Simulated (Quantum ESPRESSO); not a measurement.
# Simulated XPS, UPS and emission spectra of Ga, part 16 of 19

Aim: the valence spectrum of Ga from He I to hard X-rays, and which orbitals make each feature.

Quantum ESPRESSO 7.5; DFT, PBE, plane waves, ultrasoft GBRV pseudopotentials, scalar-relativistic (the session's first sound run).

So far. Step 12 (Another volume: self-consistent run): For the pressure, step 2 gave 1.30 GPa; this run, with scale 0.96, gives 3.87 GPa (+198 %). Step 15 (Another volume: bands): Of the bands kept, 6 cross the Fermi level on this path.

### 18. Projected DOS and spectra

Level of this step: DFT, PBE, plane waves, ultrasoft GBRV pseudopotentials, scalar-relativistic; changed: ecutwfc = 24, mixing_beta = 0.7, mixing_mode = "TF" (Quantum ESPRESSO).

projwfc.x splits the states by atom and shell, which the spectra need, since each shell has its own cross section.

Input file projwfc.in:

```
&projwfc
  prefix = 'pes'
  outdir = './tmp'
  filpdos = 'pes'
  ngauss = 0
  degauss = 0.00735
  DeltaE = 0.05
  Emin = -19.58
  Emax = 22.42
/
```

Started as:

```console
> OMP_NUM_THREADS=1 mpirun -n 4 projwfc.x -nk 4 -in projwfc.in > projwfc.out
```

The program printed:

```text
[banner, memory and clock lines left out]
Program PROJWFC v.7.5 starts

          URL

     ./tmp/pes.save/

     IMPORTANT: XC functional enforced from input :
     Exchange-correlation= PBE
                           (   1   4   3   4   0   0   0)
     Any further DFT definition will be discarded
     Please, verify this is what you really want

     G-vector sticks info

     Check: negative core charge=   -0.000010

     Gaussian broadening (read from input): ngauss,degauss=   0    0.007350

     Calling projwave ....

  Problem Sizes
  natomwfc =           48
  nbnd     =           50
  nkstot   =          399
  npwx     =         1075
  nkb      =           72

     Atomic states used for projection
     (read from pseudopotential files):

     state #   1: atom   1 (Ga ), wfc  1 (l=1 m= 1)
     state #   2: atom   1 (Ga ), wfc  1 (l=1 m= 2)
     state #   3: atom   1 (Ga ), wfc  1 (l=1 m= 3)
     state #   4: atom   1 (Ga ), wfc  2 (l=2 m= 1)
     state #   5: atom   1 (Ga ), wfc  2 (l=2 m= 2)
     state #   6: atom   1 (Ga ), wfc  2 (l=2 m= 3)
     state #   7: atom   1 (Ga ), wfc  2 (l=2 m= 4)
     state #   8: atom   1 (Ga ), wfc  2 (l=2 m= 5)
     state #   9: atom   1 (Ga ), wfc  3 (l=0 m= 1)
     state #  10: atom   1 (Ga ), wfc  4 (l=1 m= 1)
     state #  11: atom   1 (Ga ), wfc  4 (l=1 m= 2)
     state #  12: atom   1 (Ga ), wfc  4 (l=1 m= 3)
     state #  13: atom   2 (Ga ), wfc  1 (l=1 m= 1)
     state #  14: atom   2 (Ga ), wfc  1 (l=1 m= 2)
     state #  15: atom   2 (Ga ), wfc  1 (l=1 m= 3)
     state #  16: atom   2 (Ga ), wfc  2 (l=2 m= 1)
[...]
state #  41: atom   4 (Ga ), wfc  2 (l=2 m= 2)
     state #  42: atom   4 (Ga ), wfc  2 (l=2 m= 3)
     state #  43: atom   4 (Ga ), wfc  2 (l=2 m= 4)
     state #  44: atom   4 (Ga ), wfc  2 (l=2 m= 5)
     state #  45: atom   4 (Ga ), wfc  3 (l=0 m= 1)
     state #  46: atom   4 (Ga ), wfc  4 (l=1 m= 1)
     state #  47: atom   4 (Ga ), wfc  4 (l=1 m= 2)
     state #  48: atom   4 (Ga ), wfc  4 (l=1 m= 3)

 k =   0.0000000000  0.0000000000  0.0000000000
==== e(   1) =   -84.45622 eV ====
     psi = 0.249*[#   3]+0.249*[#  15]+0.249*[#  27]+0.249*[#  39]+0.001*[#   1]
          +0.001*[#  13]+0.001*[#  25]+0.001*[#  37]
    |psi|^2 = 1.000
==== e(   2) =   -84.45528 eV ====
     psi = 0.250*[#   2]+0.250*[#  14]+0.250*[#  26]+0.250*[#  38]
    |psi|^2 = 1.000
==== e(   3) =   -84.45100 eV ====
     psi = 0.209*[#   1]+0.209*[#  13]+0.209*[#  25]+0.209*[#  37]+0.041*[#   3]
          +0.041*[#  15]+0.041*[#  27]+0.041*[#  39]
    |psi|^2 = 1.000
==== e(   4) =   -84.44159 eV ====
     psi = 0.248*[#   1]+0.248*[#  13]+0.248*[#  25]+0.248*[#  37]+0.002*[#   3]
          +0.002*[#  15]+0.002*[#  27]+0.002*[#  39]
    |psi|^2 = 1.000
==== e(   5) =   -84.43796 eV ====
     psi = 0.240*[#   3]+0.240*[#  15]+0.240*[#  27]+0.240*[#  39]+0.009*[#   1]
          +0.009*[#  13]+0.009*[#  25]+0.009*[#  37]
    |psi|^2 = 1.000
==== e(   6) =   -84.43581 eV ====
     psi = 0.250*[#   2]+0.250*[#  14]+0.250*[#  26]+0.250*[#  38]
    |psi|^2 = 1.000
==== e(   7) =   -84.42308 eV ====
     psi = 0.250*[#   2]+0.250*[#  14]+0.250*[#  26]+0.250*[#  38]
    |psi|^2 = 1.000
==== e(   8) =   -84.38794 eV ====
     psi = 0.209*[#   3]+0.209*[#  15]+0.209*[#  27]+0.209*[#  39]+0.041*[#   1]
          +0.041*[#  13]+0.041*[#  25]+0.041*[#  37]
    |psi|^2 = 1.000
==== e(   9) =   -84.38466 eV ====
     psi = 0.250*[#   2]+0.250*[#  14]+0.250*[#  26]+0.250*[#  38]
    |psi|^2 = 1.000
==== e(  10) =   -84.38352 eV ====
     psi = 0.249*[#   1]+0.249*[#  13]+0.249*[#  25]+0.249*[#  37]+0.001*[#   3]
          +0.001*[#  15]+0.001*[#  27]+0.001*[#  39]
    |psi|^2 = 1.000
==== e(  11) =   -84.37633 eV ====
     psi = 0.248*[#   3]+0.248*[#  15]+0.248*[#  27]+0.248*[#  39]+0.002*[#   1]
          +0.002*[#  13]+0.002*[#  25]+0.002*[#  37]
    |psi|^2 = 1.000
==== e(  12) =   -84.31408 eV ====
     psi = 0.240*[#   1]+0.240*[#  13]+0.240*[#  25]+0.240*[#  37]+0.009*[#   3]
          +0.009*[#  15]+0.009*[#  27]+0.009*[#  39]
    |psi|^2 = 1.000
==== e(  13) =    -5.04468 eV ====
     psi = 0.224*[#   5]+0.224*[#  17]+0.224*[#  29]+0.224*[#  41]+0.026*[#   8]
          +0.026*[#  20]+0.026*[#  32]+0.026*[#  44]
    |psi|^2 = 1.000
==== e(  14) =    -5.03483 eV ====
     psi = 0.162*[#   6]+0.162*[#  18]+0.162*[#  30]+0.162*[#  42]+0.075*[#   7]
          +0.075*[#  19]+0.075*[#  31]+0.075*[#  43]+0.013*[#   4]+0.013*[#  16]
          +0.013*[#  28]+0.013*[#  40]
    |psi|^2 = 1.000
==== e(  15) =    -5.03272 eV ====
     psi = 0.113*[#   6]+0.113*[#  18]+0.113*[#  30]+0.113*[#  42]+0.093*[#   7]
          +0.093*[#  19]+0.093*[#  31]+0.093*[#  43]+0.043*[#   4]+0.043*[#  16]
          +0.043*[#  28]+0.043*[#  40]
    |psi|^2 = 1.000
==== e(  16) =    -5.00694 eV ====
     psi = 0.207*[#   7]+0.207*[#  19]+0.207*[#  31]+0.207*[#  43]+0.040*[#   6]
          +0.040*[#  18]+0.040*[#  30]+0.040*[#  42]+0.001*[#   4]+0.001*[#  16]
          +0.001*[#  28]+0.001*[#  40]
    |psi|^2 = 1.000
[...]
psi = 0.157*[#   8]+0.157*[#  20]+0.157*[#  32]+0.157*[#  44]+0.092*[#   5]
          +0.092*[#  17]+0.092*[#  29]+0.092*[#  41]
[...]
psi = 0.161*[#   4]+0.161*[#  16]+0.161*[#  28]+0.161*[#  40]+0.082*[#   7]
          +0.082*[#  19]+0.082*[#  31]+0.082*[#  43]+0.006*[#   6]+0.006*[#  18]
          +0.006*[#  30]+0.006*[#  42]
[...]
psi = 0.204*[#   4]+0.204*[#  16]+0.204*[#  28]+0.204*[#  40]+0.030*[#   6]
          +0.030*[#  18]+0.030*[#  30]+0.030*[#  42]+0.014*[#   7]+0.014*[#  19]
          +0.014*[#  31]+0.014*[#  43]+0.001*[#  10]+0.001*[#  22]+0.001*[#  34]
          +0.001*[#  46]
[...]
psi = 0.131*[#   5]+0.131*[#  17]+0.131*[#  29]+0.131*[#  41]+0.118*[#   8]
          +0.118*[#  20]+0.118*[#  32]+0.118*[#  44]
[...]
+0.025*[#  17]+0.025*[#  29]+0.025*[#  41]+0.001*[#  11]+0.001*[#  23]
          +0.001*[#  35]+0.001*[#  47]
[...]
+0.012*[#  18]+0.012*[#  30]+0.012*[#  42]+0.007*[#   7]+0.007*[#  19]
          +0.007*[#  31]+0.007*[#  43]
[...]
+0.092*[#  20]+0.092*[#  32]+0.092*[#  44]
[...]
+0.080*[#  19]+0.080*[#  31]+0.080*[#  43]+0.077*[#   6]+0.077*[#  18]
          +0.077*[#  30]+0.077*[#  42]
[...]
+0.037*[#  17]+0.037*[#  29]+0.037*[#  41]
[...]
+0.053*[#  16]+0.053*[#  28]+0.053*[#  40]+0.048*[#   7]+0.048*[#  19]
          +0.048*[#  31]+0.048*[#  43]
[...]
+0.107*[#  18]+0.107*[#  30]+0.107*[#  42]
[...]
+0.094*[#  19]+0.094*[#  31]+0.094*[#  43]+0.011*[#   6]+0.011*[#  18]
          +0.011*[#  30]+0.011*[#  42]
[...]
+0.119*[#  17]+0.119*[#  29]+0.119*[#  41]
[...]
+0.034*[#  19]+0.034*[#  31]+0.034*[#  43]+0.018*[#   4]+0.018*[#  16]
          +0.018*[#  28]+0.018*[#  40]
[...]
+0.037*[#  20]+0.037*[#  32]+0.037*[#  44]
[...]
+0.095*[#  18]+0.095*[#  30]+0.095*[#  42]+0.035*[#   4]+0.035*[#  16]
          +0.035*[#  28]+0.035*[#  40]
[...]
psi = 0.249*[#   9]+0.249*[#  21]+0.249*[#  33]+0.249*[#  45]
[...]
+0.064*[#  22]+0.064*[#  34]+0.064*[#  46]+0.012*[#  12]+0.012*[#  24]
          +0.012*[#  36]+0.012*[#  48]+0.001*[#   4]+0.001*[#  16]+0.001*[#  28]
          +0.001*[#  40]
[...]
+0.069*[#  21]+0.069*[#  33]+0.069*[#  45]+0.002*[#  12]+0.002*[#  24]
          +0.002*[#  36]+0.002*[#  48]
[...]
psi = 0.247*[#  12]+0.247*[#  24]+0.247*[#  36]+0.247*[#  48]
[...]
+0.002*[#  33]+0.002*[#  45]
[...]
+0.060*[#  34]+0.060*[#  46]
[...]
+0.044*[#  36]+0.044*[#  48]
[...]
psi = 0.241*[#  11]+0.241*[#  23]+0.241*[#  35]+0.241*[#  47]
[...]
+0.011*[#  34]+0.011*[#  46]
[...]
psi = 0.236*[#  10]+0.236*[#  22]+0.236*[#  34]+0.236*[#  46]
[...]
psi = 0.232*[#  10]+0.232*[#  22]+0.232*[#  34]+0.232*[#  46]
[...]
psi = 0.220*[#  11]+0.220*[#  23]+0.220*[#  35]+0.220*[#  47]
[...]
psi = 0.002*[#  11]+0.002*[#  23]+0.002*[#  35]+0.002*[#  47]
[...]
k =   0.0000000000  0.0000000000  0.0819383792
[...]
psi = 0.250*[#   2]+0.250*[#  14]+0.250*[#  26]+0.250*[#  38]
[...]
psi = 0.250*[#   2]+0.250*[#  14]+0.250*[#  26]+0.250*[#  38]
[...]
psi = 0.250*[#   2]+0.250*[#  14]+0.250*[#  26]+0.250*[#  38]
[...]
psi = 0.249*[#   1]+0.249*[#  13]+0.249*[#  25]+0.249*[#  37]
[...]
psi = 0.250*[#   2]+0.250*[#  14]+0.250*[#  26]+0.250*[#  38]
[...]
+0.001*[#  46]
[...]
+0.001*[#  40]
[...]
k =   0.0000000000  0.0000000000  0.1638767585
[...]
+0.001*[#  40]
[...]
k =   0.0000000000  0.0000000000  0.2458151377
[...]
+0.001*[#  48]
[...]
k =   0.0000000000  0.0000000000  0.3277535169
[...]
k =   0.0000000000  0.0000000000  0.4096918961
[...]
k =   0.0000000000  0.0000000000 -0.4916302754
[...]
k =   0.0702484244  0.0414741710  0.0000000000
[...]
+0.024*[#  41]
[...]
+0.005*[#  41]
[...]
+0.001*[#  29]+0.001*[#  34]+0.001*[#  41]+0.001*[#  46]
[...]
+0.005*[#  43]
[...]
+0.002*[#  41]
[...]
+0.017*[#  42]
[...]
+0.001*[#  40]
[...]
+0.002*[#  46]
[...]
+0.001*[#  45]
[...]
+0.002*[#  46]
[...]
+0.002*[#  45]
[...]
+0.015*[#  46]
[...]
+0.002*[#  47]
[...]
k =   0.0702484244  0.0414741710  0.0819383792
[...]
[... cut ...]
[...]
k =  -0.0000000000 -0.4976900514  0.4096918961
[...]
psi = 0.250*[#   2]+0.250*[#  14]+0.250*[#  26]+0.250*[#  38]
[...]
+0.002*[#  42]
[...]
+0.001*[#  43]
[...]
psi = 0.205*[#  11]+0.205*[#  23]+0.205*[#  35]+0.205*[#  47]
[...]
psi = 0.187*[#  11]+0.187*[#  23]+0.187*[#  35]+0.187*[#  47]
[...]
psi = 0.023*[#  11]+0.023*[#  23]+0.023*[#  35]+0.023*[#  47]
[...]
k =  -0.0000000000 -0.4976900514 -0.4916302754
[...]
psi = 0.250*[#   2]+0.250*[#  14]+0.250*[#  26]+0.250*[#  38]
[...]
psi = 0.250*[#   2]+0.250*[#  14]+0.250*[#  26]+0.250*[#  38]
[...]
psi = 0.250*[#   2]+0.250*[#  14]+0.250*[#  26]+0.250*[#  38]
[...]
psi = 0.250*[#   2]+0.250*[#  14]+0.250*[#  26]+0.250*[#  38]
[...]
+0.048*[#  17]+0.048*[#  29]+0.048*[#  41]
[...]
+0.048*[#  17]+0.048*[#  29]+0.048*[#  41]
[...]
+0.024*[#  20]+0.024*[#  32]+0.024*[#  44]
[...]
+0.024*[#  20]+0.024*[#  32]+0.024*[#  44]
[...]
+0.042*[#  30]+0.042*[#  42]
[...]
+0.042*[#  30]+0.042*[#  42]
[...]
+0.074*[#  20]+0.074*[#  32]+0.074*[#  44]
[...]
+0.074*[#  20]+0.074*[#  32]+0.074*[#  44]
[...]
+0.052*[#  30]+0.052*[#  42]
[...]
+0.052*[#  30]+0.052*[#  42]
[...]
==== e(  29) =    -4.60788 eV ====
     psi = 0.201*[#   8]+0.201*[#  20]+0.201*[#  32]+0.201*[#  44]+0.049*[#   5]
          +0.049*[#  17]+0.049*[#  29]+0.049*[#  41]
    |psi|^2 = 1.000
==== e(  30) =    -4.60788 eV ====
     psi = 0.201*[#   8]+0.201*[#  20]+0.201*[#  32]+0.201*[#  44]+0.049*[#   5]
          +0.049*[#  17]+0.049*[#  29]+0.049*[#  41]
    |psi|^2 = 1.000
==== e(  31) =    -4.55554 eV ====
     psi = 0.087*[#   4]+0.087*[#  16]+0.087*[#  28]+0.087*[#  40]+0.084*[#   7]
          +0.084*[#  19]+0.084*[#  31]+0.084*[#  43]+0.079*[#   6]+0.079*[#  18]
          +0.079*[#  30]+0.079*[#  42]
    |psi|^2 = 1.000
==== e(  32) =    -4.55554 eV ====
     psi = 0.087*[#   4]+0.087*[#  16]+0.087*[#  28]+0.087*[#  40]+0.084*[#   7]
          +0.084*[#  19]+0.084*[#  31]+0.084*[#  43]+0.079*[#   6]+0.079*[#  18]
          +0.079*[#  30]+0.079*[#  42]
    |psi|^2 = 1.000
==== e(  33) =     2.71646 eV ====
     psi = 0.146*[#   9]+0.146*[#  21]+0.146*[#  33]+0.146*[#  45]+0.062*[#  10]
          +0.062*[#  22]+0.062*[#  34]+0.062*[#  46]+0.039*[#  12]+0.039*[#  24]
          +0.039*[#  36]+0.039*[#  48]+0.002*[#   6]+0.002*[#  18]+0.002*[#  30]
          +0.002*[#  42]
    |psi|^2 = 0.998
==== e(  34) =     2.71646 eV ====
     psi = 0.146*[#   9]+0.146*[#  21]+0.146*[#  33]+0.146*[#  45]+0.062*[#  10]
          +0.062*[#  22]+0.062*[#  34]+0.062*[#  46]+0.039*[#  12]+0.039*[#  24]
          +0.039*[#  36]+0.039*[#  48]+0.002*[#   6]+0.002*[#  18]+0.002*[#  30]
          +0.002*[#  42]
    |psi|^2 = 0.998
==== e(  35) =     5.27649 eV ====
     psi = 0.117*[#  12]+0.117*[#  24]+0.117*[#  36]+0.117*[#  48]+0.106*[#   9]
          +0.106*[#  21]+0.106*[#  33]+0.106*[#  45]+0.026*[#  10]+0.026*[#  22]
          +0.026*[#  34]+0.026*[#  46]
    |psi|^2 = 0.998
==== e(  36) =     5.27649 eV ====
     psi = 0.117*[#  12]+0.117*[#  24]+0.117*[#  36]+0.117*[#  48]+0.106*[#   9]
          +0.106*[#  21]+0.106*[#  33]+0.106*[#  45]+0.026*[#  10]+0.026*[#  22]
          +0.026*[#  34]+0.026*[#  46]
    |psi|^2 = 0.998
==== e(
```

Run time: 4 s. Hardware: 4 MPI ranks of Arm Neoverse V2, shared host.

The run finished with changed settings (ecutwfc = 24, mixing_beta = 0.7 and mixing_mode = "TF"); it serves as a test.

Side by side:

```
                               quantity  this run  sound run  difference
DOS at the Fermi level (states/eV/cell)    0.8609      0.858     0.00290
```

(Continued in part 17 of 19.)

[Logs are printed without paths, hosts, clocks, repeated set-up lines and the standing remarks that a program may print on its own settings, such as how far it seeks lower states.]

[Hosts, paths, dates, database ids (printed as entryN), source tags and the programs' standing remarks are cut or masked in the printed files.]

[Maps of the electrostatic potential energy from the unnamed code leave out the sawtooth potential of an applied field or a dipole correction, so their vacuum need not be flat; work functions include it.]

[Peak lists hold at most the 14 tallest peaks of each spectrum; further lines can be left out.]
